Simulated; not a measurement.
# YbAs: parallel and opposed starts

Several magnetic starts are tried on YbAs.

Calculated with an electronic-structure code; PBE with U = 5.4 eV on Yb f, ortho-atomic projectors; plane waves, U on orthogonalised atomic orbitals unless named otherwise, collinear spin, no spin–orbit coupling.

### 1. The starting structure

It takes space group Fm-3m (No. 225, cubic). The conventional cell has a = 5.698 Å, b = 5.698 Å, c = 5.698 Å, α = 90.00°, β = 90.00°, γ = 90.00°. Nearest to Yb lie 6 As at 2.85 Å. Nearest to As lie 6 Yb at 2.85 Å. Farther neighbours are not listed.

Open 4f shells have many stationary orbital fillings and no spin–orbit coupling acts here, so energy differences of a few meV can stem from the filling and not from the order.

### 2. Which atoms carry moments

One run in the crystal's own cell, under PBE with U = 5.4 eV on Yb f, ortho-atomic projectors, shows which elements keep a moment. Transition or f elements with 0.3 μB or more enter the spin model; moments induced on other atoms do not.

File input.yaml:

```yaml
crystal:
  lattice:
    - [0.0, 2.849, 2.849]
    - [2.849, 0.0, 2.849]
    - [2.849, 2.849, 0.0]
  atoms:
    - { symbol: Yb, position: [0.0, 0.0, 0.0], spin: 1.0 }
    - { symbol: As, position: [0.5, 0.5, 0.5] }
magnetization:
  spin_polarized: true
kpoints:
  mp_grid: { grid: [12, 12, 12] }
hamiltonian:
  xc: pbe
  hubbard:
    sites: [{ species: Yb, l: f, u_eff: 5.4 }]
    projectors: ortho-atomic
scf:
  occupations: { method: fermi_dirac, width: 0.1 }
output:
  eigenvalues: true
```

Started as:

```sh
$ dft run input.yaml --threads 4 --pin off --max-ram 8192MiB --backend cpu --events-out ev --progress --plain --runs-dir out
```

Numbers of over 12 decimals in the logs are rounded to 6 here.

What it wrote:

```text
Engine: dft, aarch64-unknown-linux-gnu
Pseudopotentials: kind: paw
Pseudopotential: Yb, paw, valence charge 24, recommended cutoff 420 eV (normal), Yb.paw
Pseudopotential: As, paw, valence charge 15, recommended cutoff 420 eV (normal), As.paw
Functional definition: PBE
  parameter kappa = 0.804
  parameter beta = 0.066725
  exchange = pbe_x(kappa = kappa, mu = beta*pi^2/3)
  correlation = pbe_c(beta = beta)
Crystal: 2 atoms, lattice volume = 46.250 Å³
Basis set: ecut = 420 eV, 893 PW (Γ)
Bands: 26, of which v1, the nominal top of the filled ones, is band 20 counted from 1 (19 counted from 0)
Symmetry: 48 space group operations
Space group: Fm-3m (ITA 225), of the structure as read, at distance tolerance 3.6e-5 Å
Magnetic group: BNS 225.116 (UNI 1618), of the structure as read, at distance tolerance 3.6e-5 Å
k-points: 72 of 1728
Non-local potential: Yb, projectors of the file, l = 0: 3, l = 1: 2, l = 2: 2, l = 3: 3
Non-local potential: As, projectors of the file, l = 0: 2, l = 1: 2, l = 2: 3, l = 3: 1
PAW form: soft (Blöchl's): semilocal exchange-correlation on the pseudo side does not see the compensation charge
PAW one-centre angular grid: Yb, 590 points (default); XC on 64 Gauss nodes
PAW one-centre angular grid: As, 590 points (default); XC on 64 Gauss nodes
Initial density: superposition of atomic densities (chi_scale 0.1, normalization cell)
Initial wavefunctions: pseudopotential atomic-orbital guess
Functional: x = pbe(κ = 0.804, μ = 0.219515), c = pbe(β = 0.066725)
iter 1 solved again at ethr=7.59e-4 eV; its pass at ethr=3.10e-3 eV (dr2=2.96e-1 eV) is discarded
SCF iter   1: F=—  HF=-18652.348703 eV  |F-HF|=—  |Δ(HF+E_count)|=         —  Δρ=4.88e-2 (↑4.88e-2 ↓3.49e-2)  dr2=3.64e0  dr2_m=2.46e-2  M=0.879 μB ∫|m|=0.879 μB  β_m=0.30  ethr=7.59e-4  ⟨swp⟩=1.4  Hψ=21223  notcnv=0
preconditioner: auto → Kerker (q_TF=auto, 2.652 Å⁻¹)  [metal: Δε(μ)=0.039 eV  Ē_g=12.643 eV  σ=0.100 eV  W_gap=0.10  n_scr=14 (ndim 8)  ℏωp=28.4 eV  f_vac=0.000  D(μ)=0.92/eV (n_scr^D=0)]
spin=Collinear: Kerker preconditioning applied to the charge; magnetization (m = ρ↑ − ρ↓) channel mixes plain (no charge-response kernel on spin).
SCF iter   2: F=—  HF=-18652.347863 eV  |F-HF|=—  |Δ(HF+E_count)|=   8.40e-4  Δρ=2.79e-2 (↑2.79e-2 ↓1.80e-2)  dr2=1.40e0  dr2_m=1.71e-2  M=0.860 μB ∫|m|=0.862 μB  β_m=0.38  ethr=7.59e-4  ⟨swp⟩=3.0  Hψ=8502  notcnv=0
SCF iter   3: F=—  HF=-18652.314240 eV  |F-HF|=—  |Δ(HF+E_count)|=   3.36e-2  Δρ=2.41e-2 (↑1.84e-2 ↓2.41e-2)  dr2=1.15e0  dr2_m=4.61e-3  M=0.949 μB ∫|m|=0.954 μB  β_m=0.32  ethr=7.59e-4  ⟨swp⟩=1.8  Hψ=5501  notcnv=0
[...]
SCF iter   7: F=—  HF=-18652.582083 eV  |F-HF|=—  |Δ(HF+E_count)|=   9.28e-6  Δρ=3.01e-5 (↑2.89e-5 ↓3.01e-5)  dr2=3.65e-6  dr2_m=1.24e-9  M=-0.000 μB ∫|m|=0.000 μB  β_m=0.75  ethr=4.37e-8  ⟨swp⟩=2.7  Hψ=6724  notcnv=0
SCF iter   8: F=—  HF=-18652.582081 eV  |F-HF|=—  |Δ(HF+E_count)|=   1.80e-6  Δρ=8.68e-6 (↑8.68e-6 ↓8.29e-6)  dr2=2.61e-7  dr2_m=2.40e-10  M=-0.000 μB ∫|m|=0.000 μB  β_m=0.72  ethr=9.35e-9  ⟨swp⟩=2.1  Hψ=6213  notcnv=0
iter 9 did not close the SCF: its close was put off for a magnetic moment that had not settled (scf_convergence_deferred on its scf_iter line)
SCF iter   9: F=-18652.582081 eV  HF=-18652.582081 eV  |F-HF|=7.12e-9  |Δ(HF+E_count)|=   9.93e-8  Δρ=2.81e-6 (↑2.81e-6 ↓2.40e-6)  dr2=1.42e-8  dr2_m=4.75e-11  M=-0.000 μB ∫|m|=0.000 μB  β_m=0.86  ethr=2.56e-10  ⟨swp⟩=7.3  Hψ=15279  notcnv=0
SCF iter  10: F=-18652.582081 eV  HF=-18652.582081 eV  |F-HF|=1.46e-11  |Δ(HF+E_count)|=   2.23e-9  Δρ=6.21e-7 (↑5.22e-7 ↓6.21e-7)  dr2=5.24e-10  dr2_m=3.41e-12  M=-0.000 μB ∫|m|=0.000 μB  ethr=3.63e-11  ⟨swp⟩=2.0  Hψ=9900  notcnv=0
SCF 1 converged in 10 iterations: F = -18652.582081 eV  dr2 = 5.24e-10
[...]
SCF converged after 29 iterations (19 of them in the search for the orbital order of the open f shells)
Magnetization: -0.0000 μB (19.5000 up, 19.5000 down)
Absolute magnetization: 0.0000 μB (∫|ρ↑−ρ↓|, with the PAW one-centre terms)
Spin contamination: 0.0000 ħ² per cell (⟨S²⟩ above its minimum at these occupations)
Per-site moments (μB) at R_I (Å): [(-9.404756610428073e-7, 1.1752125), (-1.0265209786248824e-6, 1.1752125)]
Free energy (F): -18652.582081 eV
Harris-Foulkes:  -18652.582081 eV  (|F-HF|=1.46e-11)
Internal energy: -18652.518211 eV  (E = F + TS)
E sigma→0 (E₀):  -18652.550146 eV
Entropy (-TS):   -0.063870 eV (-31.935 meV/atom)
Fermi energy:    12.066885 eV
--- Per-component energies (eV) ---
  E_band       = -144.033807
  E_kinetic    = 464.875347
  E_local      = -7344.384132  (includes V_loc(G=0)·N_el)
  E_nonlocal   = -123.915755
  E_hartree    = 3415.440432
  E_xc         = -245.891412
  E_vxc        = -287.125974  (∫ρ·V_xc dr)
  E_hubbard    = 0.584858  (on-site DFT+U / exact-exchange correction)
  E_vhub       = -36.032234  (the Hubbard potential's part of the band-sum identity)
  E_paw        = -9187.391518  (= ΣΔE_a)
  E_vpaw       = 351.667400  (= ΣTr[D̂ρ^β])
  E_aug_tail   = 0.000011  (compensation charges beyond the density's cutoff)
  E_ewald      = -5631.836041
  E_smearing   = -0.063870  (= −TS)
  E_closure    = -0.000000  (closes the sum)
  Σ components = -18652.582081   (vs F -18652.582081, Δ=0.00e0)
--- Band table (eV; the first three rows and the last of 144) ---
  k-point 0 ↑: bands = [... 16 lower, 11.0207, 13.7855, 13.7855, 13.7855, 15.4228, 15.4228, 15.4228, 16.5310, ... 2 higher]
  k-point 1 ↑: bands = [... 16 lower, 11.0209, 13.1003, 13.4458, 13.4458, 15.5902, 15.6060, 15.6060, 16.9528, ... 2 higher]
  k-point 2 ↑: bands = [... 16 lower, 11.0216, 12.0631, 12.8178, 12.8178, 15.6987, 16.0098, 16.0098, 17.9540, ... 2 higher]
  k-point 71 ↓: bands = [... 16 lower, 11.0677, 11.0677, 11.0774, 11.3258, 16.8377, 16.8377, 17.4572, 19.7338, ... 2 higher]
Occupation matrices written to <dir>
```

Run time: 48 s. Hardware: 4 threads of Arm Neoverse V2, shared host; peak memory 0.55 GiB; 2.8 min of CPU time.

In the SCF lines HF is the Harris–Foulkes energy and dr2 the Hartree energy of the density residual, in eV; the loop may stop once dr2 is under the threshold and the program's other checks hold. Hψ counts applications of the Hamiltonian.

No atom keeps a moment above 0.05 μB.

The run ends non-magnetic; no element reaches 0.3 μB.

### 3. Parallel start

The parallel start is run again with a narrower occupation width, which is kinder to small moments.

Changes to input.yaml since step 2:

```diff
@@ -18,3 +18,3 @@
 scf:
-  occupations: { method: fermi_dirac, width: 0.1 }
+  occupations: { method: fermi_dirac, width: 0.08 }
 output:
```

What it wrote:

```text
[...]
Crystal: 2 atoms, lattice volume = 46.250 Å³
Basis set: ecut = 420 eV, 893 PW (Γ)
Bands: 26, of which v1, the nominal top of the filled ones, is band 20 counted from 1 (19 counted from 0)
[... 1 set-up line left out ...]
[...]
k-points: 72 of 1728
[...]
SCF iter  11: F=-18652.570530 eV  HF=-18652.570530 eV  |F-HF|=2.22e-10  |Δ(HF+E_count)|=  3.24e-10  Δρ=5.51e-7 (↑3.24e-7 ↓5.51e-7)  dr2=3.76e-10  dr2_m=2.71e-11  M=-0.000 μB ∫|m|=0.000 μB  ethr=2.22e-11  ⟨swp⟩=1.9  Hψ=9228  notcnv=0
SCF 1 converged in 11 iterations: F = -18652.570530 eV  dr2 = 3.76e-10
[...]
SCF converged after 28 iterations (17 of them in the search for the orbital order of the open f shells)
Stability not told: four more passes, on both sides of the state, did not bear out a value that the check read (what they give back stands 1.8e-1 off what the trial steps together say and has a step dependence of 1.3e-4, where 9.0e-2 is allowed for the two together; they point to 9.5e-1, and to 7.7e-1 with those two taken off, where more than the noise floor of 1.0e-4 is asked); the value that it reports is 5.3e-1: no lower mode is shown, and none is ruled out
Magnetization: -0.0000 μB (19.5000 up, 19.5000 down)
Absolute magnetization: 0.0000 μB (∫|ρ↑−ρ↓|, with the PAW one-centre terms)
[...]
Per-site moments (μB) at R_I (Å): [(-2.9730062398934576e-6, 1.1752125), (-2.7135113684474677e-6, 1.1752125)]
Free energy (F): -18652.570530 eV
[...]
Internal energy: -18652.529160 eV  (E = F + TS)
E sigma→0 (E₀):  -18652.549845 eV
Entropy (-TS):   -0.041370 eV (-20.685 meV/atom)
Fermi energy:    12.060570 eV
[...]
--- Band table (eV; the first three rows and the last of 144) ---
  k-point 0 ↑: bands = [... 16 lower, 11.0248, 13.7854, 13.7854, 13.7854, 15.4236, 15.4236, 15.4236, 16.5320, ... 2 higher]
  k-point 1 ↑: bands = [... 16 lower, 11.0250, 13.1007, 13.4460, 13.4460, 15.5908, 15.6068, 15.6068, 16.9536, ... 2 higher]
  k-point 2 ↑: bands = [... 16 lower, 11.0257, 12.0649, 12.8182, 12.8182, 15.6993, 16.0107, 16.0107, 17.9547, ... 2 higher]
  k-point 71 ↓: bands = [... 16 lower, 11.0724, 11.0724, 11.0827, 11.3287, 16.8383, 16.8383, 17.4580, 19.7351, ... 2 higher]
Occupation matrices written to <dir>
```

Run time: 46 s. Hardware: 4 threads; peak memory 0.55 GiB.

No atom keeps a moment above 0.05 μB.

The run ends non-magnetic.

### 4. Compensated q=(0,0,1/2) +− start

Some crystals lose a parallel moment but keep an opposed one, so this pattern is tried.

input.yaml, the sections that differ from step 3:

```yaml
crystal:
  lattice:
    - [0.0, 2.849, 2.849]
    - [2.849, 0.0, 2.849]
    - [5.698, 5.698, 0.0]
  atoms:
    - { symbol: Yb, position: [0.0, 0.0, 0.0], spin: 1.0 }
    - { symbol: Yb, position: [0.0, 0.0, 0.5], spin: -1.0 }
    - { symbol: As, position: [0.5, 0.5, 0.25] }
    - { symbol: As, position: [0.5, 0.5, 0.75] }
kpoints:
  mp_grid: { grid: [12, 12, 6] }
output:
  eigenvalues: true
  write_density: true
  write_potential: true
  elf: true
  volumetric_format: npy
# magnetization, hamiltonian, scf: as in step 3
```

What it wrote:

```text
[...]
Crystal: 4 atoms, lattice volume = 92.499 Å³
Basis set: ecut = 420 eV, 1779 PW (Γ)
Bands: 48, of which v1, the nominal top of the filled ones, is band 39 counted from 1 (38 counted from 0)
Symmetry: 12 space group operations
[...]
k-points: 98 of 864
[...]
k-point 1 ↑: bands = [... 35 lower, 11.3490, 11.3490, 13.1007, 13.4460, 13.4460, 15.5908, 15.6068, 15.6068, ... 5 higher]
  k-point 2 ↑: bands = [... 35 lower, 11.7231, 11.7231, 12.0648, 12.8182, 12.8182, 15.6993, 16.0107, 16.0107, ... 5 higher]
  k-point 97 ↓: bands = [... 35 lower, 11.0680, 11.0866, 11.0866, 11.5753, 11.5753, 16.1625, 16.1625, 17.6357, ... 5 higher]
Occupation matrices written to <dir>
[key lines of the parts left out:]
SCF converged after 33 iterations (23 of them in the search for the orbital order of the open f shells)
Magnetization: -0.0000 μB (39.0000 up, 39.0000 down)
Free energy (F): -37305.141061 eV
Fermi energy:    12.060548 eV
```

Run time: 4.4 min. Hardware: 4 threads; peak memory 1.1 GiB; 17 min of CPU time.

No atom keeps a moment above 0.05 μB.

The run ends non-magnetic.

### 5. Compensated q=(0,1/2,1/2) +− start

Some crystals lose a parallel moment but keep an opposed one, so this pattern is tried.

This run holds the same structure in another cell (b 4.029 → 8.058 Å, c 8.058 → 6.979 Å, α 60.0 → 30.0°, β 60.0 → 54.7°).

input.yaml, the sections that differ from step 4:

```yaml
crystal:
  lattice:
    - [0.0, 2.849, 2.849]
    - [5.698, 0.0, 5.698]
    - [5.698, 2.849, 2.849]
  atoms:
    - { symbol: Yb, position: [0.0, 0.0, 0.0], spin: 1.0 }
    - { symbol: Yb, position: [0.0, 0.5, 0.0], spin: -1.0 }
    - { symbol: As, position: [0.5, 0.0, 0.5] }
    - { symbol: As, position: [0.5, 0.5, 0.5] }
kpoints:
  mp_grid: { grid: [12, 12, 12] }
output:
  eigenvalues: true
# magnetization, hamiltonian, scf: as in step 4
```

What it wrote:

```text
[... 9 set-up lines left out ...]
Crystal: 4 atoms, lattice volume = 92.499 Å³
Basis set: ecut = 420 eV, 1827 PW (Γ)
[...]
preconditioner: auto → Kerker (q_TF=auto, 2.652 Å⁻¹)  [metal: Δε(μ)=0.019 eV  Ē_g=11.407 eV  σ=0.080 eV  W_gap=0.06  n_scr=28 (ndim 8)  ℏωp=28.4 eV  f_vac=0.000  D(μ)=3.71/eV (n_scr^D=28)]
spin=Collinear: Kerker preconditioning applied to the charge; magnetization (m = ρ↑ − ρ↓) channel mixes plain (no charge-response kernel on spin).
SCF iter   2: F=—  HF=-37305.154422 eV  |F-HF|=—  |Δ(HF+E_count)|=   1.07e-2  Δρ=4.14e-3 (↑4.14e-3 ↓4.14e-3)  dr2=6.08e-2  dr2_m=7.68e-7  M=-0.000 μB ∫|m|=0.001 μB  β_m=0.30  ethr=9.01e-8  ⟨swp⟩=4.0  Hψ=57117  notcnv=0
Error: SIGTERM received: cancelled by the caller after 2 completed SCF iterations
```

Wall time 6 min (4 threads); peak memory 1.6 GiB.

The run was stopped unfinished when the time set aside for it ran out, so what it printed is not taken as a result.

### 6. Outcome

| Item | Value |
| --- | --- |
| start “parallel +” | non-magnetic |
| start “compensated q=(0,0,1/2) +−” | non-magnetic |

YbAs keeps no moment at this level from any start that finished. Open 4f shells have many stationary orbital fillings and no spin–orbit coupling acts here, so energy differences of a few meV can stem from the filling and not from the order.

[Logs and program files are shortened in this print: banners, set-up blocks, solver, clock and traceback lines can be left out without a mark of their own.]

[Logs are printed without paths, hosts, clocks, repeated set-up lines and the standing remarks that a program may print on its own settings, such as how far it seeks lower states.]

[Hosts, paths, dates, database ids (printed as entryN), source tags and the programs' standing remarks are cut or masked in the printed files.]

[Where a cell is said to come from a database of computed structures, the database is the Materials Project.]
